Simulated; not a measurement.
**Relaxing Pnma (COD entry) KPO2F2, displaced supercell (48 atoms)**

Aim: bring Pnma (COD entry) KPO2F2, displaced supercell (48 atoms) to a nearby minimum of the energy and see what moves.

Main program and level: unnamed code; Kohn-Sham DFT, r2SCAN, PAW (set soft_2), plane waves.

### Step 1. The starting structure

The cell holds 48 atoms: 8 K, 8 P, 16 O and 16 F. Its edges and angles: a = 8.039 Å, b = 12.410 Å, c = 7.635 Å, α = 90.0°, β = 90.0°, γ = 90.0°. It derives from KPO2F2 (Pnma, COD entry), repeated 1×2×1. Pnma (COD entry) KPO2F2 (cell 8.039, 6.205, 7.635, 90, 90, 90), 1 x 2 x 1 conventional cells; every coordinate displaced by a Gaussian of 0.03 Å.

Limits known from the start: The Brillouin zone is sampled at Γ only, in a cell whose shortest periodic width is 8 Å.

### Step 2. Single point at the start

A single point comes first, to see the forces before anything moves.

input.yaml

```yaml
crystal:
  lattice:
    - [8.039, 0.0, 0.0]
    - [0.0, 12.41, 0.0]
    - [0.0, 0.0, 7.635]
  atoms:
    - { symbol: K, position: [0.15121, 0.12687, 0.15233] }
    - { symbol: K, position: [0.36102, 0.37768, 0.64627] }
    - { symbol: K, position: [0.84551, 0.37597, 0.85911] }
    - { symbol: K, position: [0.65087, 0.12158, 0.35455] }
    - { symbol: P, position: [0.09034, 0.12524, 0.6907] }
    - { symbol: P, position: [0.40916, 0.37426, 0.1871] }
    - { symbol: P, position: [0.91003, 0.37327, 0.30604] }
    - { symbol: P, position: [0.58922, 0.12483, 0.80977] }
    - { symbol: O, position: [0.09834, 0.02558, 0.77894] }
    - { symbol: O, position: [0.40215, 0.47838, 0.28342] }
    - { symbol: O, position: [0.90081, 0.2699, 0.21688] }
    - { symbol: O, position: [0.59973, 0.22744, 0.72068] }
    - { symbol: O, position: [0.90492, 0.48035, 0.21697] }
    - { symbol: O, position: [0.6063, 0.02037, 0.71858] }
    - { symbol: O, position: [0.09766, 0.2282, 0.7812] }
    - { symbol: O, position: [0.40792, 0.27331, 0.28275] }
    - { symbol: F, position: [0.94913, 0.12317, 0.56444] }
    - { symbol: F, position: [0.55884, 0.3786, 0.06267] }
    - { symbol: F, position: [0.05739, 0.37599, 0.431] }
    - { symbol: F, position: [0.44241, 0.12503, 0.93832] }
    - { symbol: F, position: [0.22888, 0.12068, 0.55068] }
    - { symbol: F, position: [0.26882, 0.37346, 0.04644] }
    - { symbol: F, position: [0.7709, 0.37686, 0.45901] }
    - { symbol: F, position: [0.72006, 0.12214, 0.9524] }
    - { symbol: K, position: [0.14543, 0.6281, 0.14512] }
    - { symbol: K, position: [0.35819, 0.87569, 0.6476] }
    - { symbol: K, position: [0.85198, 0.87461, 0.85659] }
    - { symbol: K, position: [0.64917, 0.62655, 0.35325] }
    - { symbol: P, position: [0.08805, 0.62614, 0.69466] }
    - { symbol: P, position: [0.40452, 0.8724, 0.18643] }
    - { symbol: P, position: [0.9064, 0.87395, 0.30846] }
    - { symbol: P, position: [0.58452, 0.62602, 0.80542] }
    - { symbol: O, position: [0.09993, 0.52038, 0.77578] }
    - { symbol: O, position: [0.40031, 0.97473, 0.27522] }
    - { symbol: O, position: [0.90191, 0.77325, 0.22626] }
    - { symbol: O, position: [0.59114, 0.72912, 0.71664] }
    - { symbol: O, position: [0.90375, 0.97645, 0.21918] }
    - { symbol: O, position: [0.59397, 0.52687, 0.71554] }
    - { symbol: O, position: [0.10422, 0.72769, 0.78417] }
    - { symbol: O, position: [0.4018, 0.77559, 0.29505] }
    - { symbol: F, position: [0.94203, 0.62692, 0.56843] }
    - { symbol: F, position: [0.56574, 0.8766, 0.06602] }
    - { symbol: F, position: [0.06009, 0.87114, 0.42912] }
    - { symbol: F, position: [0.43491, 0.6269, 0.93846] }
    - { symbol: F, position: [0.22824, 0.62242, 0.54793] }
    - { symbol: F, position: [0.26953, 0.87974, 0.03889] }
    - { symbol: F, position: [0.77648, 0.8763, 0.45636] }
    - { symbol: F, position: [0.72835, 0.62585, 0.95429] }
kpoints:
  mp_grid: { grid: [1, 1, 1] }
hamiltonian:
  xc: r2scan
scf:
  occupations: { method: fermi_dirac, width: 0.025 }
output:
  forces: true
  stress: true
  populations: true
  dos:
    method: { smearing: { sigma: 0.08 } }
    de: 0.1
    projected: { site_lists: { F: [F], K: [K], O: [O], P: [P] } }
  eigenvalues: true
```

Launch:

```bash
> dft run input.yaml --threads 4 --pin off --max-ram 8192MiB --backend cpu --events-out ev --progress --plain --runs-dir out
```

Numbers of over 12 decimals in the logs are rounded to 6 here.

The log of the run:

```text
Engine: dft, aarch64-unknown-linux-gnu
Pseudopotentials: kind: paw
Pseudopotential: K, paw, valence charge 9, recommended cutoff 500 eV (meta_gga), K.paw
Pseudopotential: P, paw, valence charge 5, recommended cutoff 500 eV (meta_gga), P.paw
Pseudopotential: O, paw, valence charge 6, recommended cutoff 500 eV (meta_gga), O.paw
Pseudopotential: F, paw, valence charge 7, recommended cutoff 500 eV (meta_gga), F.paw
[... 6 lines on functional and potentials left out ...]
Crystal: 48 atoms, lattice volume = 761.698 Å³
Basis set: ecut = 500 eV, 19359 PW (Γ), exchange–correlation on 240×384×240 points (64 copies of the dense FFT grid, shifted against one another)
Bands: 208, of which v1, the nominal top of the filled ones, is band 160 counted from 1 (159 counted from 0)
Symmetry: 1 space group operations
Space group: P1 (ITA 1), of the structure as read, at distance tolerance 9.1e-5 Å
k-points: 1
[... 13 lines on functional and potentials left out ...]
Initial density: superposition of atomic densities (neutral atoms: chi_scale 0, normalization atom), corrected by the library's trained network
Initial wavefunctions: pseudopotential atomic-orbital guess
Functional: x = r2scan, c = r2scan; τ floored in thin density (d = 2e-4 eV/Å³)
SCF iter   1: F=—  HF=-40505.567437 eV  |F-HF|=—  |Δ(HF+E_count)|=         —  Δρ=8.51e-3  dr2=5.87e-1  dr2_τ=4.16e0  ethr=1.77e-3  ⟨swp⟩=8.0  Hψ=1100  notcnv=0  defer=26
preconditioner: auto → Resta (q_TF=auto, 2.361 Å⁻¹)  ε∞=2.7  [insulator: Δε(μ)=6.243 eV  Ē_g=17.132 eV  σ=0.025 eV  W_gap=1.00  n_scr=170 (ndim 8)  ℏωp=22.2 eV  f_vac=0.153  D(μ)=0.00/eV (n_scr^D=0)  ε∞_Penn≈2.7]
SCF iter   2: F=—  HF=-40506.373884 eV  |F-HF|=—  |Δ(HF+E_count)|=   8.06e-1  Δρ=4.45e-3  dr2=7.44e-2  dr2_τ=1.65e-2  ethr=1.84e-4  ⟨swp⟩=4.0  Hψ=402  notcnv=0  defer=44
SCF iter   3: F=—  HF=-40506.366934 eV  |F-HF|=—  |Δ(HF+E_count)|=   6.95e-3  Δρ=1.45e-3  dr2=1.14e-2  dr2_τ=1.66e-3  ethr=2.33e-5  ⟨swp⟩=2.0  Hψ=264  notcnv=0  defer=44
SCF iter   4: F=—  HF=-40506.365576 eV  |F-HF|=—  |Δ(HF+E_count)|=   1.36e-3  Δρ=3.94e-4  dr2=7.61e-4  dr2_τ=1.48e-4  ethr=3.56e-6  ⟨swp⟩=3.0  Hψ=303  notcnv=0  defer=44
SCF iter   5: F=—  HF=-40506.365623 eV  |F-HF|=—  |Δ(HF+E_count)|=   4.72e-5  Δρ=1.91e-4  dr2=2.08e-4  dr2_τ=2.77e-5  ethr=2.38e-7  ⟨swp⟩=3.0  Hψ=341  notcnv=0  defer=44
SCF iter   6: F=—  HF=-40506.365591 eV  |F-HF|=—  |Δ(HF+E_count)|=   3.16e-5  Δρ=4.00e-5  dr2=1.52e-5  dr2_τ=1.19e-6  ethr=6.50e-8  ⟨swp⟩=2.0  Hψ=293  notcnv=0  defer=44
SCF iter   7: F=—  HF=-40506.366133 eV  |F-HF|=—  |Δ(HF+E_count)|=   5.42e-4  Δρ=2.09e-5  dr2=2.56e-6  dr2_τ=2.01e-7  ethr=4.74e-9  ⟨swp⟩=3.0  Hψ=337  notcnv=0  defer=44
SCF iter   8: F=—  HF=-40506.366133 eV  |F-HF|=—  |Δ(HF+E_count)|=   2.60e-7  Δρ=8.64e-6  dr2=4.95e-7  dr2_τ=4.11e-8  ethr=8.00e-10  ⟨swp⟩=2.0  Hψ=306  notcnv=0  defer=44
SCF iter   9: F=-40506.366133 eV  HF=-40506.366133 eV  |F-HF|=6.20e-9  |Δ(HF+E_count)|=   2.77e-8  Δρ=2.16e-6  dr2=3.23e-8  dr2_τ=2.84e-9  ethr=3.13e-11  ⟨swp⟩=22.0  Hψ=1618  notcnv=0
SCF 1 converged in 9 iterations: F = -40506.366133 eV  dr2 = 3.23e-8
  greatest PAW one-centre occupation: 0.989 electrons in one spin orbital (limit 2), on the K atom at site 25 (counted from 0), in its partial waves of l = 0
SCF converged after 9 iterations
Free energy (F): -40506.366133 eV
Harris-Foulkes:  -40506.366133 eV  (|F-HF|=6.20e-9)
Internal energy: -40506.366133 eV  (E = F + TS)
E sigma→0 (E₀):  -40506.366133 eV
Fermi energy:    4.255667 eV
--- Per-component energies (eV) ---
  E_band       = -2732.315475
  E_kinetic    = 8890.983286
  E_local      = -24286.885944  (includes V_loc(G=0)·N_el)
  E_nonlocal   = 2267.267649
  E_hartree    = 8811.250707
  E_xc         = -4009.376459
  E_vxc        = -5622.811922  (∫ρ·V_xc dr)
  E_paw        = -16729.751215  (= ΣΔE_a)
  E_vpaw       = -1981.233503  (= ΣTr[D̂ρ^β])
  E_aug_tail   = 0.033378  (compensation charges beyond the density's cutoff)
  E_vtau       = 377.820038  (kinetic-family band-sum trace: ∫τ·v_τ [+ j·A + Jᵃ·Aᵃ] dr)
  E_ewald      = -15446.577997
  E_core_change = -3.309537  (= ΣΔE_core)
  E_smearing   = -0.000000  (= −TS)
  E_closure    = -0.000000  (closes the sum)
  Σ components = -40506.366133   (vs F -40506.366133, Δ=0.00e0)
--- Forces (eV/Å), atoms counted from 1 ---
  atom   1  K      0.05349098    -0.12283256    -0.08135714
  atom   2  K     -0.20639452    -0.02983202    -0.14376271
  atom   3  K      0.14750818     0.01686518    -0.08119744
  atom   4  K     -0.04645119    -0.03957417     0.03712186
  atom   5  P      1.72405212     2.34761846    -0.26279187
  atom   6  P     -0.63123754     2.21380534     1.25914299
  atom   7  P     -1.72709117     2.50553108     0.53993217
  atom   8  P      0.30749225    -1.78251834    -0.77730598
  atom   9  O     -0.02977947    -4.52912658     2.87845682
  atom  10  O     -0.07218770    -0.23059931    -0.33539284
  atom  11  O     -0.14633335    -1.09443004    -0.68933213
  atom  12  O     -0.17724903     1.83804167    -1.15010123
  atom  13  O     -0.18216626    -0.89893316    -0.02711495
  atom  14  O     -0.60666152    -0.12584951    -0.41431828
[...]
atom  47  F     -1.23672993     0.07463003     0.95991647
  atom  48  F     -0.61225777     0.03451847    -0.63322934
  max |Σ_I F_I| component: 2.23e-5 eV/Å
--- Stress (GPa, compression-positive) ---
        2.729211       0.214019       1.052570
        0.214019       7.303882       0.440878
        1.052570       0.440878       3.897334
  P = ⅓ Tr σ = 4.6435 GPa (46.435 kbar)
--- Band table (eV) ---
  k-point 0: bands = ["-26.7164", "-26.6939", "-26.6909", "-26.6850", [... 192 levels ...], "12.3259", "12.3663", "12.3876", "12.4915", "12.5077", "12.5734", "12.5889", "12.5967", "12.6378", "12.6652", "12.7009", "12.7967"]
--- Löwdin populations: 48 sites ---
  site symbol       q [e]
     0      K      8.1538
     1      K      8.1532
     2      K      8.1532
[...]
47      F      7.4710
  spilling = 0.011740 (of n_electrons = 320.000000)
```

The job ended after 21 s (4 threads of Arm Neoverse V1, shared host; peak memory 2 GiB; 82 s of CPU time).

Numbers from this run:

| Quantity | Value |
| --- | --- |
| free energy | -40506.3661 eV |
| free energy per atom | -843.8826 eV/atom |
| SCF cycles | 9 |
| pressure | 4.643 GPa |
| r.m.s. force component | 1.334 eV/Å |
| longest force | 6.183 eV/Å |
| Fermi energy | 4.256 eV |
| gap (highest filled to lowest empty level) | 6.127 eV |
| spilling of the projection | 0.01174 |

The r.m.s. force component of 1.3 eV/Å and the pressure of 4.6 GPa set the starting point.

Length of the force by element:

```
element  coordination  atoms  mean length of the force (eV/Å)  spread   least   most
      F           all     16                             1.47   0.908   0.156   3.75
      K           all      8                            0.145  0.0694  0.0598  0.253
      O           all     16                             2.42    1.59   0.413   6.18
      P           all      8                             2.88   0.991    1.07   4.48
```

### Step 3. Cell and atoms relaxed

The cell is relaxed with the atoms, since the starting lattice needn't suit this functional.

input.yaml, the sections that differ from step 2:

```yaml
output:
  forces: true
relax:
  f_tol: 0.05
  max_steps: 200
  cell: {}
# crystal, kpoints, hamiltonian, scf: as in step 2
```

The log of the run:

```text
[...]
Crystal: 48 atoms, lattice volume = 761.698 Å³
Basis set: ecut = 500 eV, 19359 PW (Γ), exchange–correlation on 240×384×240 points (64 copies of the dense FFT grid, shifted against one another)
Bands: 208, of which v1, the nominal top of the filled ones, is band 160 counted from 1 (159 counted from 0)
Symmetry: 1 space group operations
[...]
k-points: 1
[...]
SCF iter   1: F=—  HF=-40505.567438 eV  |F-HF|=—  |Δ(HF+E_count)|=         —  Δρ=8.51e-3  dr2=5.87e-1  dr2_τ=4.16e0  ethr=1.77e-3  ⟨swp⟩=8.0  Hψ=1100  notcnv=0  defer=26
[...]
SCF iter   3: F=—  HF=-40506.366945 eV  |F-HF|=—  |Δ(HF+E_count)|=   6.95e-3  Δρ=1.45e-3  dr2=1.14e-2  dr2_τ=1.66e-3  ethr=2.33e-5  ⟨swp⟩=2.0  Hψ=264  notcnv=0  defer=22
automatic band count: iteration 3 solves 186 bands in place of 208: the levels show a gap, and the empty bands left out lie too high to hold charge; the band table lists the bands solved (type scf.n_extra_bands for more)
SCF iter   4: F=—  HF=-40506.365589 eV  |F-HF|=—  |Δ(HF+E_count)|=   1.36e-3  Δρ=3.94e-4  dr2=7.61e-4  dr2_τ=1.48e-4  ethr=3.56e-6  ⟨swp⟩=3.0  Hψ=303  notcnv=0  defer=22
[...]
SCF iter   9: F=-40506.366133 eV  HF=-40506.366133 eV  |F-HF|=6.16e-9  |Δ(HF+E_count)|=   2.76e-8  Δρ=2.16e-6  dr2=3.23e-8  dr2_τ=2.84e-9  ethr=3.13e-11  ⟨swp⟩=6.0  Hψ=703  notcnv=0
SCF 1 converged in 9 iterations: F = -40506.366133 eV  dr2 = 3.23e-8
[...]
relax step   1: F+E_penalty+E_count = -40506.36613330 eV  Δ(F+E_penalty+E_count) = +0.000e0 eV  max|allowed force component| = 5.282e0 eV/Å  Δτ_max = 0.0000 Å  P = +4.643 GPa  Ω = 761.698 Å³  (9 SCF iters, dr2 threshold 1.00e-7 eV, accepted)
[... from here on, the SCF cycles and remarks between the steps are left out ...]
relax step   2: F+E_penalty+E_count = -40507.53848196 eV  Δ(F+E_penalty+E_count) = -1.172e0 eV  max|allowed force component| = 2.274e0 eV/Å  Δτ_max = 0.1930 Å  P = +3.096 GPa  Ω = 726.946 Å³  energy of the carried Pulay correction = +1.950e-2 eV  (8 SCF iters, dr2 threshold 4.80e-6 eV, accepted)
relax step   3: F+E_penalty+E_count = -40508.09143736 eV  Δ(F+E_penalty+E_count) = -5.530e-1 eV  max|allowed force component| = 1.522e-1 eV/Å  Δτ_max = 0.1877 Å  P = -0.221 GPa  Ω = 752.006 Å³  energy of the carried Pulay correction = +5.287e-3 eV  (8 SCF iters, dr2 threshold 4.80e-6 eV, accepted)
relax step   4: F+E_penalty+E_count = -40508.13807502 eV  Δ(F+E_penalty+E_count) = -4.664e-2 eV  max|allowed force component| = 1.967e-1 eV/Å  Δτ_max = 0.0859 Å  P = -0.051 GPa  Ω = 749.989 Å³  energy of the carried Pulay correction = +6.402e-3 eV  (8 SCF iters, dr2 threshold 1.45e-6 eV, accepted)
relax step   5: F+E_penalty+E_count = -40508.16089410 eV  Δ(F+E_penalty+E_count) = -2.282e-2 eV  max|allowed force component| = 1.155e-2 eV/Å  Δτ_max = 0.0796 Å  P = -0.015 GPa  Ω = 746.945 Å³  energy of the carried Pulay correction = +8.094e-3 eV  (7 SCF iters, dr2 threshold 2.42e-6 eV, accepted)
relax step   6: F+E_penalty+E_count = -40508.16487904 eV  Δ(F+E_penalty+E_count) = -3.985e-3 eV  max|allowed force component| = 4.053e-3 eV/Å  Δτ_max = 0.0380 Å  P = +0.002 GPa  Ω = 745.693 Å³  energy of the carried Pulay correction = +8.792e-3 eV  (9 SCF iters, dr2 threshold 7.02e-9 eV, accepted)
relax step   7: F+E_penalty+E_count = -40508.16724953 eV  Δ(F+E_penalty+E_count) = -2.370e-3 eV  max|allowed force component| = 2.254e-2 eV/Å  Δτ_max = 0.0557 Å  P = -0.009 GPa  Ω = 744.365 Å³  energy of the carried Pulay correction = +9.537e-3 eV  (10 SCF iters, accepted)
relax step   8: F+E_penalty+E_count = -40508.15708039 eV  Δ(F+E_penalty+E_count) = +1.017e-2 eV  max|allowed force component| = 2.216e-2 eV/Å  Δτ_max = 0.0000 Å  P = -0.001 GPa  Ω = 744.365 Å³  stress off target by 1.66e-2 GPa  SCF on the basis re-selected at this cell (its energy is not comparable with the rows above)  (6 SCF iters)
basis re-selected at this cell: Δ(F+E_penalty+E_count) = +1.017e-2 eV, ΔP = +0.007 GPa vs the last step (what re-selecting the basis moved, of the pressure what is left beyond the Pulay correction that the steps carried, after the strain that the cell walked since its last selection, [...]
SCF converged after 6 iterations
Free energy (F): -40508.157080 eV
[...]
Internal energy: -40508.157080 eV  (E = F + TS)
E sigma→0 (E₀):  -40508.157080 eV
Fermi energy:    4.359173 eV
[...]
--- Forces (eV/Å), atoms counted from 1 ---
  atom   1  K     -0.00377281    -0.00025910    -0.00229587
  atom   2  K      0.00153545    -0.00064817     0.00052277
  atom   3  K      0.00293332    -0.00100223    -0.00005075
  atom   4  K     -0.00311498    -0.00042956     0.00055406
  atom   5  P     -0.00678868     0.00210708    -0.00603651
  atom   6  P      0.00407224    -0.00211876    -0.02216303
  atom   7  P      0.00287220    -0.00750048     0.00206146
  atom   8  P      0.00043156     0.00875465     0.00813555
  atom   9  O      0.00133278     0.00224678    -0.00059093
  atom  10  O      0.00071489    -0.00710061    -0.00145575
  atom  11  O      0.00022413     0.00503656     0.00090949
  atom  12  O     -0.00064837    -0.00598986     0.00035846
  atom  13  O      0.00064554     0.00198496    -0.00009797
  atom  14  O      0.00071589    -0.00134262    -0.00328956
[...]
atom  47  F     -0.00192596     0.00169022    -0.00317685
  atom  48  F      0.00785816     0.00003868     0.00283890
  max |Σ_I F_I| component: 2.57e-4 eV/Å
--- Stress (GPa, compression-positive) ---
        0.009771      -0.000760       0.001617
       -0.000760      -0.016595       0.000586
        0.001617       0.000586       0.002338
  P = ⅓ Tr σ = -0.0015 GPa (-0.015 kbar)
--- Relaxed structure (7 steps of the walk, 7 accepted, 1 SCFs on fresh bases) ---
  F+E_penalty+E_count = -40508.15708039 eV   max|allowed force component| = 2.216e-2 eV/Å   (the final SCF, on the basis selected at the relaxed cell)
  cell:  # Å, volume = 744.3649 Å³
    - [7.929769, -0.000591711, -0.000184166]
    - [-0.000913439, 12.329366, 0.00500374]
    - [-0.000174911, 0.00307845, 7.613505]
  atoms:
    - { symbol: K, position: [0.150520, 0.125622, 0.142284] }
    - { symbol: K, position: [0.350138, 0.375132, 0.641962] }
    - { symbol: K, position: [0.849723, 0.375362, 0.858576] }
    - { symbol: K, position: [0.650810, 0.125030, 0.358426] }
[...]
- { symbol: F, position: [0.739526, 0.624880, 0.949860] }
```

Elapsed: 2.3 min, on 4 threads; peak memory 2.1 GiB.

Relaxation path:

```
step  energy less that of the first step (eV)  largest force component (eV/Å)  pressure (GPa)  volume (Å³)
   1                                   0.0000                          5.2824            4.64       761.70
   2                                  -1.1723                          2.2738            3.10       726.95
   3                                  -1.7253                          0.1522           -0.22       752.01
   4                                  -1.7719                          0.1967           -0.05       749.99
   5                                  -1.7948                          0.0116           -0.02       746.94
   6                                  -1.7987                          0.0041            0.00       745.69
   7                                  -1.8011                          0.0225           -0.01       744.36
  8*                                  -1.7909                          0.0222            0.00       744.36
```

Relaxation steps marked * repeat the geometry before them on a plane-wave basis chosen anew for their cell, so energy and pressure can jump there.

```
     cell as run  before   after  change
           a (Å)   8.039   7.930  -1.4 %
           b (Å)  12.410  12.329  -0.6 %
           c (Å)   7.635   7.614  -0.3 %
           α (°)   90.00   89.95  -0.1 %
volume (Å³/atom)   15.87   15.51  -2.3 %
```

The atoms that moved most (Å, as changes of fractional coordinates times the final cell):

```
atom      dx      dy      dz  length
 F24   0.137   0.035  -0.003   0.142
 F47  -0.123  -0.022  -0.050   0.135
 O34  -0.004   0.070   0.082   0.108
 F43  -0.019   0.042   0.089   0.100
 F21   0.077   0.063  -0.004   0.100
 O40  -0.010  -0.065  -0.074   0.099
 O35  -0.002  -0.037  -0.091   0.098
  K2  -0.086  -0.031  -0.033   0.098
```

The relaxation changed the energy by -37.3 meV/atom, and atoms moved by 0.071 Å r.m.s., 0.14 Å at most.

### Step 4. Distances and neighbours after relaxation

Density 2.50 g/cm³, 15.51 Å³ an atom.

Pair distribution functions g(r), in bins of 0.2 Å:

```
r (Å)  total   F-F   F-O   F-K    F-P   O-O   O-K
 1.40   1.89  0.00  0.00  0.00   0.00  0.00  0.00
 1.60   1.66  0.00  0.00  0.00  14.90  0.00  0.00
 1.80   0.00  0.00  0.00  0.00   0.00  0.00  0.00
 2.00   0.00  0.00  0.00  0.00   0.00  0.00  0.00
 2.20   0.00  0.00  0.00  0.00   0.00  0.00  0.00
 2.40   1.71  3.28  6.05  0.00   0.00  0.00  0.00
 2.60   0.31  0.00  0.00  0.00   0.00  2.79  0.00
 2.80   1.32  0.00  0.00  2.40   0.00  0.00  9.46
 3.00   0.91  0.00  2.09  0.00   0.00  0.00  4.04
 3.20   1.38  0.00  3.58  5.29   0.00  0.00  0.00
 3.40   1.47  5.19  1.62  0.00   3.23  0.00  0.00
 3.60   1.06  1.11  0.00  2.88   2.78  2.83  0.00
 3.80   0.78  0.00  0.00  1.85   0.00  0.00  0.00
 4.00   0.57  0.00  0.56  0.60   0.00  2.31  0.00
 4.20   0.82  0.00  0.55  0.00   0.00  0.00  0.00
 4.40   1.08  0.00  0.00  0.00   3.84  0.00  0.00
 4.60   1.08  0.00  0.89  2.69   0.00  2.67  0.00
 4.80   0.85  1.17  0.00  1.61   0.00  3.25  1.59
 5.00   1.58  3.41  1.29  1.50   0.00  0.00  4.45
 5.20   0.56  0.68  1.46  0.00   0.00  0.00  0.00
 5.40   1.38  1.24  2.15  0.00   0.62  3.78  0.00
 5.60   1.13  1.78  0.92  1.17   1.80  1.19  2.37
 5.80   0.84  1.11  1.26  0.55   0.00  0.00  1.11
 6.00   0.79  0.51  2.06  0.00   2.09  0.00  0.00
 6.20   1.25  1.46  0.95  1.91   0.00  0.97  1.49
 6.40   0.86  0.00  0.44  0.28   4.53  0.00  1.33
 6.60   0.46  0.85  0.42  0.16   0.42  0.00  0.00
 6.80   1.00  0.00  0.40  1.60   2.01  1.23  0.79
```

(Continued in part 2 of 2.)

[Logs are printed without paths, hosts, clocks, repeated set-up lines and the standing remarks that a program may print on its own settings, such as how far it seeks lower states.]

[Hosts, paths, dates, database ids (printed as entryN), source tags and the programs' standing remarks are cut or masked in the printed files.]
